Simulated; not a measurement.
# H_i (bond centre, by O) in In2O3 (R-3c), charge −1, part 2 of 2

One charge state (−1) of a hydrogen interstitial in In2O3 (R-3c), run in a cell of 80 host atoms with 1 H put in.

Plane-wave PAW DFT, r2SCAN; relaxation and single points of a defect supercell at fixed charge in a uniform background.

So far: Set-up; Relaxation, r2SCAN.

### 3. Single point on the relaxed structure

Level of this step: plane-wave PAW DFT, r2SCAN; single point of a charged defect supercell on the structure relaxed with r2SCAN; PAW set soft_1.

The relaxed structure is kept and the sampling changed to a 2×2×2 shifted mesh. This run also reports how far each state near the gap is spread.

The sampling is now a 2×2×2 shifted mesh.

Input file qm1.point/input.yaml:

```yaml
crystal:
  checkpoint: "../qm1.relax.run"
  host: checkpoint
total_charge: -1
basis:
  ecutwfc: 500
  xc_grid: 2
hamiltonian:
  xc: r2scan
  pseudopotentials: { kind: paw, paw: { folder: soft_1 } }
kpoints:
  mp_grid: { grid: [2, 2, 2], shift: [0.5, 0.5, 0.5] }
scf:
  occupations: { method: fermi_dirac, width: 0.01 }
  max_iter: 80
output:
  forces: true
  eigenvalues: true
  charged_corrections:
    epsilon: [5.22, 5.22, 4.98]
    static_epsilon: [12.14, 12.14, 15.15]
    defect_position: [0.600903, 0.276779, 0.702655]
  eigenstates: { localisation: true }
  populations: true
  band_densities: [{ bands: [v1, v1] }, { bands: [c1, c1] }]
  write_density: true
  write_potential: true
  volumetric_format: npy
checkpoint:
  read: "../qm1.relax.run"
  write: "../qm1.point.run"
  compress: false
  write_wavefunctions: false
  write_every: 100000
```

On the command line:

```sh
dft run input.yaml --threads 4 --pin off --max-ram 15073MiB --backend cpu --events-out ev --progress --plain --runs-dir out
```

Numbers of over 12 decimals in the logs are rounded to 6 here.

The program printed:

```text
[...]
crystal.checkpoint: the structure is that of <dir>, a `relax` run, at its step 15: its result, under r2scan at a charge of -1 e; 81 atoms read, 0 with a starting moment; crystal.structure_sha256 for this input is
[...]
Crystal: 81 atoms, lattice volume = 1020.616 Å³
Basis set: ecut = 500 eV, 25859 PW (Γ), exchange–correlation on 180×180×180 points (8 copies of the dense FFT grid, shifted against one another)
Bands: 434, of which v1, the nominal top of the filled ones, is band 353 counted from 1 (352 counted from 0)
Symmetry: 1 space group operations
[...]
k-points: 4 of 8 (time reversal used)
[...]
Stability of the state it starts from, as read at its close in the unpolarized treatment: not read negative (Ritz values of 1 − χ₀K, real part plus size of imaginary part, from 1.0 to 1.7, by its mixing steps under no symmetry)
[...]
SCF iter   6: F=-206897.037877 eV  HF=-206897.037877 eV  |F-HF|=8.73e-9  |Δ(HF+E_count)|=   1.21e-8  Δρ=2.09e-6  dr2=3.55e-8  dr2_τ=4.02e-9  ethr=1.42e-11  ⟨swp⟩=11.0  Hψ=10867  notcnv=0
SCF 1 converged in 6 iterations: F = -206897.037877 eV  dr2 = 3.55e-8
[...]
SCF converged after 6 iterations
Free energy (F): -206897.037877 eV
[...]
Internal energy: -206897.037877 eV  (E = F + TS)
E sigma→0 (E₀):  -206897.037877 eV
Fermi energy:    12.002280 eV
[...]
--- Forces (eV/Å), atoms counted from 1 ---
  atom   1  In     0.00316914     0.00615604    -0.00448066
  atom   2  In    -0.00270749    -0.00260348     0.00490904
  [... 3 atoms left out ...]
  atom   6  O     -0.00083022     0.00803946     0.00643323
  [... 4 atoms left out ...]
  atom  11  In     0.00187948     0.00010349    -0.00207497
  [... 6 atoms left out ...]
  atom  18  O      0.02260994     0.01415720    -0.00838773
  [... 31 atoms left out ...]
  atom  50  O      0.01312426    -0.00606794     0.00361221
  [... 2 atoms left out ...]
  atom  53  In    -0.00901181    -0.00738782     0.00399544
  [... 1 atom left out ...]
  atom  55  O      0.00029584     0.00031067    -0.01711054
  atom  56  O     -0.00541763     0.01678152     0.00372789
  atom  57  O      0.02687440     0.00326403     0.00076101
  [... 16 atoms left out ...]
  atom  74  In    -0.00510666    -0.00967003    -0.00448275
  [... 6 atoms left out ...]
  atom  81  H      0.00611598    -0.00382806     0.00941536
  max |Σ_I F_I| component: 8.15e-4 eV/Å
[...]
F Makov-Payne    = n/a  (the rows are of the electrons' constant alone; dft place-levels tells what screens the charge)
[...]
--- Band table (eV) ---
[...]
[... further k-points left out ...]
--- Löwdin populations: 81 sites ---
  site symbol       q [e]
     0     In     11.7734
     1     In     11.7750
  [... 3 atoms left out ...]
     5      O      6.7872
  [... 4 atoms left out ...]
    10     In     11.7762
  [... 6 atoms left out ...]
    17      O      6.7901
  [... 31 atoms left out ...]
    49      O      6.7938
  [... 2 atoms left out ...]
    52     In     11.7770
  [... 1 atom left out ...]
    54      O      6.6991
    55      O      6.7961
    56      O      6.7948
  [... 16 atoms left out ...]
    73     In     11.7705
  [... 6 atoms left out ...]
    80      H      0.6372
  spilling = 0.003713 (of n_electrons = 706.000000)
--- Band densities, each state counted as filled ---
  window                                       electrons  max residual (eV)  cut levels
  bands: [v1, v1]                               2.000000             1.1e-9           0
  bands: [c1, c1]                               2.000000             1.1e-4           0
```

The job ended after 4 min (4 threads of Arm Neoverse V2, shared host; peak memory 9.6 GiB).

Under r2SCAN at a 2×2×2 shifted mesh the largest force component on this structure is 0.03 eV/Å.

From eigenstates.tsv, first k-point; energies on the run's zero. The participation number counts the atoms that a state is spread over, of 81; bands count from 0.

| spin | band | energy (eV) | occupation | participation | largest share on | share |
| --- | --- | --- | --- | --- | --- | --- |
| both | 347 | 8.439 | 2.00 | 43.8 | O56 | 0.04 |
| both | 348 | 8.451 | 2.00 | 40.0 | O20 | 0.05 |
| both | 349 | 8.467 | 2.00 | 37.2 | O30 | 0.07 |
| both | 350 | 8.479 | 2.00 | 42.7 | O35 | 0.04 |
| both | 351 | 8.489 | 2.00 | 35.4 | O10 | 0.06 |
| both | 352 | 10.700 | 2.00 | 80.4 | In11 | 0.02 |
| both | 353 | 12.531 | 0.00 | 79.9 | In12 | 0.02 |
| both | 354 | 13.774 | 0.00 | 50.0 | In11 | 0.06 |
| both | 355 | 13.831 | 0.00 | 66.1 | In24 | 0.03 |
| both | 356 | 13.837 | 0.00 | 62.7 | In74 | 0.04 |
| both | 357 | 14.038 | 0.00 | 67.3 | In11 | 0.04 |

Under r2SCAN at the first k-point of a 2×2×2 shifted mesh, the highest filled state is spread over 80 of 81 atoms, and the lowest empty one, 1.83 eV above it, is spread over 80 of 81 atoms.

Löwdin populations of the atoms near the centre, and their excess over far atoms of the same element, which can also hold differences between inequivalent host sites (the log counts sites from 0):

| atom | distance from the centre (Å) | electrons | excess |
| --- | --- | --- | --- |
| O55 | 0.94 | 6.699 | -0.092 |
| In53 | 1.27 | 11.777 | 0.002 |
| H81 | 1.38 | 0.637 | - |
| O18 | 2.40 | 6.790 | -0.001 |
| O50 | 2.55 | 6.794 | 0.002 |
| O57 | 2.60 | 6.795 | 0.003 |
| O56 | 2.62 | 6.796 | 0.005 |
| In11 | 2.64 | 11.776 | 0.001 |

Smooth density of the highest filled band in the bc plane at fractional x = 0.601, through the centre, with atoms of In and O and H within 0.45 Å of it.

Values in units of 1e-2 Å⁻³, 13 rows by 16 columns, each cell a mean:
```
0.1 0.2 0.3 0.1 1.5 1.0 0.1 0.1 0.1 0.2 0.3 0.1 1.1 0.6 0.1 0.1
0.1 0.1 0.1 0.1 0.1 0.1 0.1 0.1 0.1 0.1 0.1 0.1 0.1 0.1 0.1 0.1
0.1 0.1 0.2 0.2 0.1 0.1 0.2 0.1 0.1 0.1 0.3 0.2 0.1 0.1 0.1 0.1
0.1 0.1 0.3 0.3 0.1 0.5 0.2 0.1 0.1 0.1 0.3 0.3 0.1 0.1 0.1 0.1
0.3 0.2 0.2 0.2 0.2 0.1 0.1 0.2 0.3 0.2 0.2 0.3 0.2 0.1 0.1 0.2
0.1 0.1 0.2 0.1 0.2 0.1 0.1 0.2 0.2 0.0 0.2 0.1 0.2 0.1 0.1 0.3
0.2 0.2 0.3 0.3 1.6 0.4 0.1 0.1 0.2 0.2 0.2 0.2 1.6 0.5 0.1 0.1
0.1 0.1 0.2 0.1 0.2 0.3 0.1 0.1 0.1 0.1 0.2 0.1 0.2 0.3 0.1 0.1
0.1 0.1 0.2 0.1 0.1 0.1 0.2 0.1 0.1 0.1 0.2 0.2 0.1 0.1 0.1 0.1
0.1 0.1 0.3 0.3 0.1 0.1 0.1 0.1 0.1 0.1 0.3 0.3 0.1 0.1 0.1 0.1
0.2 0.1 0.2 0.3 0.2 0.2 0.1 0.2 0.2 0.1 0.2 0.3 0.2 0.1 0.1 0.2
0.2 0.2 0.2 0.2 0.2 0.1 0.1 0.2 0.2 0.2 0.1 0.1 0.2 0.1 0.1 0.2
0.2 0.1 0.3 0.2 0.6 0.1 0.1 0.2 0.2 0.1 0.2 0.2 0.8 0.1 0.1 0.2
```
Columns run along b (11.6 Å), rows up along c (11.6 Å). Atoms in or near the plane, at fractional coordinates: In at (0.07, 0.07), O at (0.27, 0.47), In at (0.07, 0.57), O at (0.36, 0.72), O at (0.28, 0.96), In at (0.57, 0.07), O at (0.78, 0.48), In at (0.58, 0.56), O at (0.77, 0.98), H at (0.33, 0.77).

Smooth density of the lowest empty band in the bc plane at fractional x = 0.601, through the centre, with atoms of In and O and H within 0.45 Å of it.

Ten even steps from '0' (-0.09 × 1e-2 Å⁻³) to '9' (3.11 × 1e-2 Å⁻³), each cell a mean:
```
001111004972000000001100167300000
000000001452000000000000012100000
000000000000000000000000000000000
000000000000000000000000000000000
000000000000000000000111000000000
000001100000000000000111000000000
000000110012200000000011100000000
000000010001210000000011100000000
111000000000000011110000110000001
000110000000000110001000000000001
100010000000000111000000000000011
100010014410000011100000254100001
000111014741000000011100168300000
000000000220000000000100012200000
000000000000000000000000000000000
000000000000000000000000000000000
000001100000000000000011000000000
000001110000000000000111000000000
000001110000000000000001000000000
000000111000000000000000100000000
110000011100000000000000000000001
100010000000000110000000000000001
100010000000000110000000000000001
110010012310000011000000243100001
```
Columns run along b (11.6 Å), rows up along c (11.6 Å). Atoms in or near the plane, at fractional coordinates: In at (0.07, 0.07), O at (0.27, 0.47), In at (0.07, 0.57), O at (0.36, 0.72), O at (0.28, 0.96), In at (0.57, 0.07), O at (0.78, 0.48), In at (0.58, 0.56), O at (0.77, 0.98), H at (0.33, 0.77).

Electrostatic potential energy in the bc plane at fractional x = 0.601, through the centre, with atoms of In and O and H within 0.45 Å of it. With pseudopotentials it is smooth inside the atoms' cores, unlike the true potential.

Ten even steps from '0' (-26 eV) to '9' (15 eV), each cell a mean:
```
975446872005999998754578510189999
999888997313899999998889974489999
999999999988999999999999999999999
999999999888999999999999999999999
999888899734799999998778999999999
999865678730489999997545789999999
999863247720279999998521368789999
788875335773258888898742247878988
335788656788888743368886567899874
000378888899999720003788888999973
000037876899999840000378668999985
510016840159999985100167201699998
975347872006999998743468610179999
999888998536999999998889974379999
999999999999999999999999999999999
999999999999999999999999999999999
999887899999999999998778999999999
999864468999999999987534789999999
999863124787899999997421368789999
789985212687799877898742247878988
335788654689998632368876557899975
000268988889998610014798888999973
100027888899999730001488668999986
520015861269999974100377102799998
```
Columns run along b (11.6 Å; values clipped at the 3rd and 97th percentile), rows up along c (11.6 Å). Atoms in or near the plane, at fractional coordinates: In at (0.07, 0.07), O at (0.27, 0.47), In at (0.07, 0.57), O at (0.36, 0.72), O at (0.28, 0.96), In at (0.57, 0.07), O at (0.78, 0.48), In at (0.58, 0.56), O at (0.77, 0.98), H at (0.33, 0.77).

### 4. Outcome

| Quantity | Value |
| --- | --- |
| charge | −1 |
| total moment | none, the run has no spin polarisation |
| energy gained in the first finished relaxation of this state as set up | 10.87 eV, from the start as set up |
| largest displacement from the places given at the start | 1.38 Å |
| neighbours of H81 | O 0.98, O 1.98, In 2.29, In 2.38, O 2.44, In 2.56 Å |
| highest filled state at the first k-point | spread over 80 of 81 atoms |
| lowest empty state at the first k-point | 1.83 eV above it, spread over 80 of 81 atoms |

At charge −1 the cell relaxes by 10.87 eV from its start (a figure that depends in part on that start) in its first finished relaxation; after the last one (r2SCAN) atoms stand up to 1.38 Å from the places given at the start; at the first k-point the highest filled state is spread over 80 of 81 atoms and the lowest empty one lies 1.83 eV above it. The energy fell by 10.867 eV from the randomly displaced start; against the sites as typed, H81 ends farthest off, by 1.38 Å, once the mean shift is taken out. H81 ends 1.38 Å from where it was put, so the defect's name tells the start alone. What this leaves open: r2SCAN makes the gap too small and tends to spread out bound carriers; spin–orbit coupling, which can matter with heavy atoms, is left out.

[Logs are printed without paths, hosts, clocks, repeated set-up lines and the standing remarks that a program may print on its own settings, such as how far it seeks lower states.]

[Hosts, paths, dates, database ids (printed as entryN), source tags and the programs' standing remarks are cut or masked in the printed files.]

[A defect's name tells the site on which it was built; relaxed atoms can leave that site.]

[For some hosts the program warned that the k-mesh of the response run may be too coarse for force constants and the static dielectric constant; such warnings are not shown here.]
